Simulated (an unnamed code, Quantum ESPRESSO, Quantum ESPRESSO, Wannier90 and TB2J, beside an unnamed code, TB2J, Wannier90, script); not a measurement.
## TB2J couplings of CoPd3 against the force theorem without a model

How far can couplings from a Wannier model of CoPd3 be trusted?

Main program and level: Quantum ESPRESSO, Wannier90 and TB2J, beside the unnamed code; PBE, plane waves, collinear spins.

In doubt: a PseudoDojo file used here is known to give poor structures and forces, which bears on pressures, cells, forces and phonons.

## 1. Starting point

It takes space group Pm-3m (No. 221, cubic). The conventional cell has a = 3.850 Å, b = 3.850 Å, c = 3.850 Å, α = 90.00°, β = 90.00°, γ = 90.00°. Co has 12 Pd at 2.72 Å nearest. Nearest to Pd lie 4 Co at 2.72 Å and 8 Pd at 2.72 Å. Farther neighbours are not listed.

The cell is taken from the Materials Project. The cell comes from a database of computed structures and need not be a phase that has been made.

## 2. Self-consistent run

Isotropic couplings come from the two spin channels of a collinear state, so this run has no spin–orbit coupling. It also sets the energy scale for the windows.

Starting order: parallel moments.

scf.in

```
&control
  calculation = 'scf', prefix = 'w', outdir = './tmp', pseudo_dir = './pseudo'
/
&system
  ibrav = 0, nat = 4, ntyp = 2
  ecutwfc = 72
  occupations = 'smearing', smearing = 'fd', degauss = 0.003675
  nbnd = 55
  nspin = 2
  starting_magnetization(1) = 0.176
/
&electrons
  conv_thr = 1e-09, mixing_beta = 0.4, mixing_mode = 'plain', electron_maxstep = 100
/
CELL_PARAMETERS angstrom
 3.85037485 0.00000000 0.00000000
 0.00000000 3.85037485 0.00000000
 0.00000000 0.00000000 3.85037485
ATOMIC_SPECIES
 Co 1.0 Co.upf
 Pd 1.0 Pd.upf
ATOMIC_POSITIONS crystal
 Co 0.00000000 0.00000000 0.00000000
 Pd 0.00000000 0.50000000 0.50000000
 Pd 0.50000000 0.00000000 0.50000000
 Pd 0.50000000 0.50000000 0.00000000
K_POINTS automatic
 5 5 5 0 0 0
```

Launch:

```bash
$ OMP_NUM_THREADS=1 mpirun -n 2 pw.x -nk 2 -in scf.in > scf.out
```

Numbers of over 12 decimals in the logs are rounded to 6 here.

The program printed:

```text
[excerpt: banner, timings and solver notes left out]
Program PWSCF v.7.5 starts
     bravais-lattice index     =            0
     lattice parameter (alat)  =       7.2762  a.u.
     unit-cell volume          =     385.2172 (a.u.)^3
     number of atoms/cell      =            4
     number of atomic types    =            2
     number of electrons       =        71.00
     number of Kohn-Sham states=           55
     kinetic-energy cutoff     =      72.0000  Ry
     charge density cutoff     =     288.0000  Ry
     scf convergence threshold =      1.0E-09
     mixing beta               =       0.4000
     number of iterations used =            8  plain     mixing
     Exchange-correlation= PBE
                           (   1   4   3   4   0   0   0)
     celldm(1)=   7.276154  celldm(2)=   0.000000  celldm(3)=   0.000000
     celldm(4)=   0.000000  celldm(5)=   0.000000  celldm(6)=   0.000000
     crystal axes: (cart. coord. in units of alat)
               a(1) = (   1.000000   0.000000   0.000000 )
               a(2) = (   0.000000   1.000000   0.000000 )
               a(3) = (   0.000000   0.000000   1.000000 )
     reciprocal axes: (cart. coord. in units 2 pi/alat)
               b(1) = (  1.000000  0.000000  0.000000 )
               b(2) = (  0.000000  1.000000  0.000000 )
               b(3) = (  0.000000  0.000000  1.000000 )
     PseudoPot. # 1 for Co read from file:
     ./pseudo/Co.upf
     Pseudo is Norm-conserving + core correction, Zval = 17.0
     Generated using ONCVPSP code by D. R. Hamann
     PseudoPot. # 2 for Pd read from file:
     ./pseudo/Pd.upf
     Pseudo is Norm-conserving + core correction, Zval = 18.0
     Generated using ONCVPSP code by D. R. Hamann
     atomic species   valence    mass     pseudopotential
     Co               17.00     1.00000     Co( 1.00)
     Pd               18.00     1.00000     Pd( 1.00)
     Starting magnetic structure
     atomic species   magnetization
     Co              0.176
     Pd              0.000
     48 Sym. Ops., with inversion, found
   Cartesian axes
     site n.     atom                  positions (alat units)
         1        Co     tau(   1) = (   0.0000000   0.0000000   0.0000000  )
         2        Pd     tau(   2) = (   0.0000000   0.5000000   0.5000000  )
         3        Pd     tau(   3) = (   0.5000000   0.0000000   0.5000000  )
[... cut ...]
    16.2096  16.2894  16.9068  17.2489  17.4494  17.4852  17.7188  18.2357
    18.9232  18.9486  19.1757  19.4795  19.5734  20.0145  23.9251  24.0692
    26.4742  26.7695  30.6072  32.2947  32.6050  32.7432  33.9401  34.4993
    35.9599  36.7244  37.6893  39.2618  39.5761  40.4787  41.1435
          k = 0.2000 0.4000 0.4000 (  3964 PWs)   bands (ev):
   -75.1630 -65.0579 -65.0474 -65.0428 -38.3245 -38.3240 -38.3226 -30.9740
   -30.9042 -30.8590 -30.8527 -30.7485 -30.7162 -30.6812 -30.6676 -30.6488
    14.0320  14.2944  14.7084  14.9221  15.6393  15.7818  16.1289  16.3812
    16.4883  16.6138  16.8332  16.9749  17.1008  17.5172  17.6015  18.0147
    18.6818  19.0151  19.3107  19.4036  19.6895  21.1715  21.2717  22.8743
    26.3553  28.0916  28.2108  30.2510  33.2810  34.8631  35.3413  36.4260
    36.5455  36.9008  38.3374  38.7320  39.2725  40.4073  40.9196
          k = 0.4000 0.4000 0.4000 (  3981 PWs)   bands (ev):
   -75.1633 -65.0534 -65.0473 -65.0473 -38.3258 -38.3245 -38.3245 -31.0251
   -30.9050 -30.9031 -30.9031 -30.6766 -30.6766 -30.6617 -30.6505 -30.6505
    13.6045  14.0743  14.3439  14.3439  16.0104  16.0104  16.3216  16.3256
    16.8147  16.8147  17.1354  17.1354  17.9206  17.9206  18.3162  18.5699
    19.1519  19.2980  19.2980  19.6033  19.6033  20.9229  20.9229  21.1322
    25.9059  26.3279  26.3279  27.7978  36.1199  36.1307  36.1307  36.5768
    38.1815  38.3143  38.3143  39.7143  39.7143  40.4575  41.1304
     the Fermi energy is    19.1163 ev
!    total energy              =   -1118.97971131 Ry
     estimated scf accuracy    <          9.8E-10 Ry
     smearing contrib. (-TS)   =      -0.00405317 Ry
     internal energy E=F+TS    =   -1118.97565814 Ry
     The total energy is F=E-TS. E is the sum of the following terms:
     one-electron contribution =    -378.73595096 Ry
     hartree contribution      =     237.16093420 Ry
     xc contribution           =    -183.05742714 Ry
     ewald contribution        =    -794.34321424 Ry
     total magnetization       =     3.20 Bohr mag/cell
     absolute magnetization    =     3.46 Bohr mag/cell
     convergence has been achieved in  18 iterations
     XML data file, charge density, pseudopotentials, collected wavefunctions
     Called by init_run:
     Called by electrons:
     Called by c_bands:
     Called by *egterg:
     Called by h_psi:
                                        0.00s GPU  (     525 calls)
     General routines
     Parallel routines
=------------------------------------------------------------------------------=
   JOB DONE.
=------------------------------------------------------------------------------=
=------------------------------------------------------------------------------=
   JOB DONE.
=------------------------------------------------------------------------------=
```

Wall time 42 s (2 MPI ranks of Arm Neoverse V2, shared host); 83 s of CPU time.

Read from the output:

```yaml
fermi_energy: 19.12 eV
magnetization: 3.2 μB
absolute_magnetization: 3.46 μB
```

Spin moment in the sphere by atom:

```csv
atom,spin moment in the sphere (μB)
Co1,2.15
Pd2,0.39
Pd3,0.39
Pd4,0.39
```

The run ends ferromagnetic, in the typed pattern.

## 3. States on the Wannier mesh

This interface needs every point of a uniform mesh, without symmetry, and many empty states for the outer window.

nscf.in

```
&control
  calculation = 'nscf', prefix = 'w', outdir = './tmp', pseudo_dir = './pseudo', verbosity = 'low'
/
&system
  ibrav = 0, nat = 4, ntyp = 2
  ecutwfc = 72
  occupations = 'smearing', smearing = 'fd', degauss = 0.003675
  nbnd = 90
  nspin = 2
  starting_magnetization(1) = 0.176
  nosym = .true., noinv = .true.
/
&electrons
  conv_thr = 1e-09, mixing_beta = 0.4, mixing_mode = 'plain', electron_maxstep = 100, diago_full_acc = .true.
/
CELL_PARAMETERS angstrom
 3.85037485 0.00000000 0.00000000
 0.00000000 3.85037485 0.00000000
 0.00000000 0.00000000 3.85037485
ATOMIC_SPECIES
 Co 1.0 Co.upf
 Pd 1.0 Pd.upf
ATOMIC_POSITIONS crystal
 Co 0.00000000 0.00000000 0.00000000
 Pd 0.00000000 0.50000000 0.50000000
 Pd 0.50000000 0.00000000 0.50000000
 Pd 0.50000000 0.50000000 0.00000000
K_POINTS crystal
27
 0.0000000000 0.0000000000 0.0000000000 0.03703704
 0.0000000000 0.0000000000 0.3333333333 0.03703704
 0.0000000000 0.0000000000 0.6666666667 0.03703704
 ... (the rest of the uniform mesh)
```

Launch:

```bash
$ OMP_NUM_THREADS=1 mpirun -n 2 pw.x -nk 2 -in nscf.in > nscf.out
```

The program printed:

```text
[excerpt: banner, timings and solver notes left out]
[banner, memory and clock lines left out]
     bravais-lattice index     =            0
     lattice parameter (alat)  =       7.2762  a.u.
     unit-cell volume          =     385.2172 (a.u.)^3
     number of atoms/cell      =            4
     number of atomic types    =            2
     number of electrons       =        71.00
     number of Kohn-Sham states=           90
     kinetic-energy cutoff     =      72.0000  Ry
     charge density cutoff     =     288.0000  Ry
[...]
45.0010  45.0010  46.6290  47.3113  47.3113  47.8212  47.8342  47.8342
    48.4992  50.8994  51.9515  51.9515  52.0435  53.6801  53.6801  54.9477
    54.9477  57.8094  58.0293  58.0293  59.6399  59.6399  60.1368  60.7476
    61.4672  61.6041  61.6041  62.9162  64.8836  64.8836  65.3737  65.3737
    66.0775  67.9384
     the Fermi energy is    19.1133 ev
     (compare with:    19.1163 eV, computed in scf)
     XML data file, pseudopotentials, collected wavefunctions
                                        0.00s GPU  (    1015 calls)
                                        0.00s GPU  (    1015 calls)
```

Run time: 97 s. Hardware: 2 MPI ranks.

## 4. The interface to Wannier90, spin up

Overlaps and projections are written for Wannier90; the same call with spin_component = 'down' serves the other channel.

pw2wan.in

```
&inputpp
  outdir = './tmp', prefix = 'w', seedname = 'w_up'
  write_mmn = .true., write_amn = .true., spin_component = 'up'
/
```

Launch:

```bash
$ OMP_NUM_THREADS=1 mpirun -n 2 pw2wannier90.x -in pw2wan.in > pw2wannier90_up.out
```

The program printed:

```text
[excerpt: banner, timings and solver notes left out]
[banner, memory and clock lines left out]
     Reading nscf_save data
     ./tmp/w.save/
     IMPORTANT: XC functional enforced from input :
     Exchange-correlation= PBE
                           (   1   4   3   4   0   0   0)
     Any further DFT definition will be discarded
     Please, verify this is what you really want
     Reading collected, re-writing distributed wavefunctions
      Spin CASE ( up )
  Wannier mode is: standalone
  -----------------
  *** Reading nnkp
  -----------------
[...]
[... cut ...]
    0.500000    0.500000    0.000000  2  4  1    1.000000
    0.500000    0.500000    0.000000  2  5  1    1.000000
  Reading data about k-point neighbours
  All neighbours are found
  Opening pp-files
  *** Compute  A projections
  Number of local k points =       54
  AMN calculated
  ---------------
  *** Compute  M
  ---------------
  Number of local k points =       54
  MMN calculated
  *** Orbital terms are not computed
  *** SHC terms are not computed
  ----------------
  *** Write bands
  ----------------
  *** Plot info is not printed
  *** Parity info is not printed
  ------------
  *** Stop pp
  ------------
     Internal routines:
     Internal routines:
```

The job ended after 21 s (2 MPI ranks).

## 5. Wannier90, spin up

The subspace is chosen for smoothness across the zone with the frozen states kept; with no localisation steps the functions are the projections of the trial orbitals on that subspace.

w_up.win

```
num_wann = 36
num_bands = 74
exclude_bands = 1-16
dis_win_max = 65.4
dis_froz_max = 21.12
dis_num_iter = 100
dis_conv_tol = 1e-7
dis_mix_ratio = 0.8
num_iter = 0
conv_tol = 1e-6
conv_window = 4
num_print_cycles = 50
guiding_centres = true
write_hr = true
write_xyz = true
begin projections
f=0.000000,0.000000,0.000000:s;p;d
f=0.000000,0.500000,0.500000:s;p;d
f=0.500000,0.000000,0.500000:s;p;d
f=0.500000,0.500000,0.000000:s;p;d
end projections
begin unit_cell_cart
ang
 3.85037485 0.00000000 0.00000000
 0.00000000 3.85037485 0.00000000
 0.00000000 0.00000000 3.85037485
end unit_cell_cart
begin atoms_frac
Co 0.00000000 0.00000000 0.00000000
Pd 0.00000000 0.50000000 0.50000000
Pd 0.50000000 0.00000000 0.50000000
Pd 0.50000000 0.50000000 0.00000000
end atoms_frac
mp_grid = 3 3 3
begin kpoints
 0.0000000000 0.0000000000 0.0000000000
 0.0000000000 0.0000000000 0.3333333333
 0.0000000000 0.0000000000 0.6666666667
 ... (the rest of the uniform mesh)
end kpoints
```

Launch:

```bash
$ OMP_NUM_THREADS=1 mpirun -n 2 wannier90.x w_up > wannier90_up.out
```

The program printed:

```text
[excerpt: banners, tables of k-points and intermediate centres left out]
                                    SYSTEM
                                    ------
                              Lattice Vectors (Ang)
                    a_1     3.850375   0.000000   0.000000
                    a_2     0.000000   3.850375   0.000000
                    a_3     0.000000   0.000000   3.850375
                   Unit Cell Volume:      57.08330  (Ang^3)
                        Reciprocal-Space Vectors (Ang^-1)
                    b_1     1.631837   0.000000   0.000000
[...]
 All done: wannier90 exiting
```

This step gave:

* gauge-invariant spread: 22.63 Å²
* diagonal spread: 0 Å²
* off-diagonal spread: 16.89 Å²
* total spread: 39.52 Å²

Interpolated by postw90 (geninterp) along a path through the zone, the model misses the run's bands near the Fermi energy by 74 meV r.m.s. (544 meV at most).

## 6. Wannier90, spin down

w_dn.win is the same file as w_up.win; the overlaps are those of the other spin channel.

Launch:

```bash
$ OMP_NUM_THREADS=1 mpirun -n 2 wannier90.x w_dn > wannier90_dn.out
```

The program printed:

```text
[excerpt: banners, tables of k-points and intermediate centres left out]
                                    SYSTEM
                                    ------
                              Lattice Vectors (Ang)
                    a_1     3.850375   0.000000   0.000000
                    a_2     0.000000   3.850375   0.000000
                    a_3     0.000000   0.000000   3.850375
                   Unit Cell Volume:      57.08330  (Ang^3)
                        Reciprocal-Space Vectors (Ang^-1)
                    b_1     1.631837   0.000000   0.000000
[...]
 All done: wannier90 exiting
```

This step gave:

```yaml
gauge_invariant_spread: 22.91 Å²
diagonal_spread: 0 Å²
off_diagonal_spread: 17.18 Å²
total_spread: 40.10 Å²
```

Interpolated by postw90 (geninterp) along a path through the zone, the model misses the run's bands near the Fermi energy by 53 meV r.m.s. (420 meV at most).

## 7. Couplings by TB2J, mesh 7×7×7

TB2J builds Green's functions from the two spin models and rotates the on-site exchange splitting of each magnetic atom.

Launch:

```bash
$ OMP_NUM_THREADS=1 wann2J.py --posfile POSCAR --efermi 19.1163 --kmesh 7 7 7 --elements Co --prefix_up w_up --prefix_down w_dn --emin -8.8 --nz 60 --rcut 8 --np 1 --output_path TB2J_results > tb2j.out
```

The program printed:

```text
TB2J version 0.9.22
Copyright (C) 2018-2026  TB2J group.
This software is distributed with the 2-Clause BSD License, without any warranty. For more details, see the LICENSE file delivered with this software.
Reading atomic structure from file ./POSCAR.
Reading Wannier90 hamiltonian: spin up.
Reading Wannier90 hamiltonian: spin down.
Starting to calculate exchange.
Using CPU for calculation.
starting to prepare eigenvalues and eigenvectors for 343 k-points...
Finished preparing eigenvalues and eigenvectors.
starting to prepare eigenvalues and eigenvectors for 343 k-points...
Finished preparing eigenvalues and eigenvectors.
A gap is found at -8.127322, set emin to it.
Green's function Calculation started.
All calculation finished. The results are in TB2J_results directory.
```

exchange.out, its first lines:

```text
==========================================================================================
Information:
Exchange parameters generated by TB2J 0.9.22
 Input from collinear Wannier90 data.
 Tight binding data from ./.
 Prefix of wannier function files:w_up and w_dn.
Warning: Please check if the noise level of Wannier function Hamiltonian to make sure it is much smaller than the exchange values.

Wannier90 WS interpolation: global ndegen Wigner-Seitz weights (scheme 1).

==========================================================================================
Cell (Angstrom):
3.85037485  0.00000000  0.00000000
0.00000000  3.85037485  0.00000000
0.00000000  0.00000000  3.85037485

==========================================================================================
Atoms:
(Note: charge and magmoms only count the wannier functions.)
Atom number        x             y             z       w_charge  w_magmom
Co1             0.00000000    0.00000000    0.00000000    8.8624    2.0335
Pd1             0.00000000    1.92518742    1.92518742    9.9767    0.3668
Pd2             1.92518742    0.00000000    1.92518742    9.9767    0.3668
Pd3             1.92518742    1.92518742    0.00000000    9.9767    0.3668
Total                                                    38.7926    3.1339

==========================================================================================
Orbitals used in decomposition:
The name of the orbitals for the decomposition:
Co1 : ['orb_1', 'orb_2', 'orb_3', 'orb_4', 'orb_5', 'orb_6', 'orb_7', 'orb_8', 'orb_9']

==========================================================================================
Exchange:
    i      j          R        J_iso(meV)          vector          distance(A)
----------------------------------------------------------------------------------------
   Co1   Co1   ( -1,   0,   0)  1.5265   (-3.850,  0.000,  0.000)  3.850
J_iso:  1.5265
Combined J tensor (meV) [J = Jiso*I + DMI_antisymmetric + Jani_symmetric]:
[[1.526 0.    0.   ]
 [0.    1.526 0.   ]
 [0.    0.    1.526]]
----------------------------------------------------------------------------------------
   Co1   Co1   (  0,  -1,   0)  1.5265   ( 0.000, -3.850,  0.000)  3.850
J_iso:  1.5265
Combined J tensor (meV) [J = Jiso*I + DMI_antisymmetric + Jani_symmetric]:
[[1.526 0.    0.   ]
 [0.    1.526 0.   ]
 [0.    0.    1.526]]
----------------------------------------------------------------------------------------
   Co1   Co1   (  0,   0,  -1)  1.5265   ( 0.000,  0.000, -3.850)  3.850
J_iso:  1.5265
Combined J tensor (meV) [J = Jiso*I + DMI_antisymmetric + Jani_symmetric]:
[[1.526 0.    0.   ]
 [0.    1.526 0.   ]
 [0.    0.    1.526]]
----------------------------------------------------------------------------------------
   Co1   Co1   (  0,   0,   1)  1.5265   ( 0.000,  0.000,  3.850)  3.850
J_iso:  1.5265
Combined J tensor (meV) [J = Jiso*I + DMI_antisymmetric + Jani_symmetric]:
[[1.526 0.    0.   ]
```

## 8. What came out

- exchange couplings: none taken

What this shows: The Wannier model misses the run's bands near the Fermi energy by more than the limits of 50 meV r.m.s. or 400 meV, so its couplings aren't taken.

[Logs and program files are shortened in this print: banners, set-up blocks, solver, clock and traceback lines can be left out without a mark of their own.]

[Logs are printed without paths, hosts, clocks, repeated set-up lines and the standing remarks that a program may print on its own settings, such as how far it seeks lower states.]

[Hosts, paths, dates, database ids (printed as entryN), source tags and the programs' standing remarks are cut or masked in the printed files.]

[Where a cell is said to come from a database of computed structures, the database is the Materials Project.]

[Lattice constants of own cells that a recipe calls measured were typed without a cited source.]
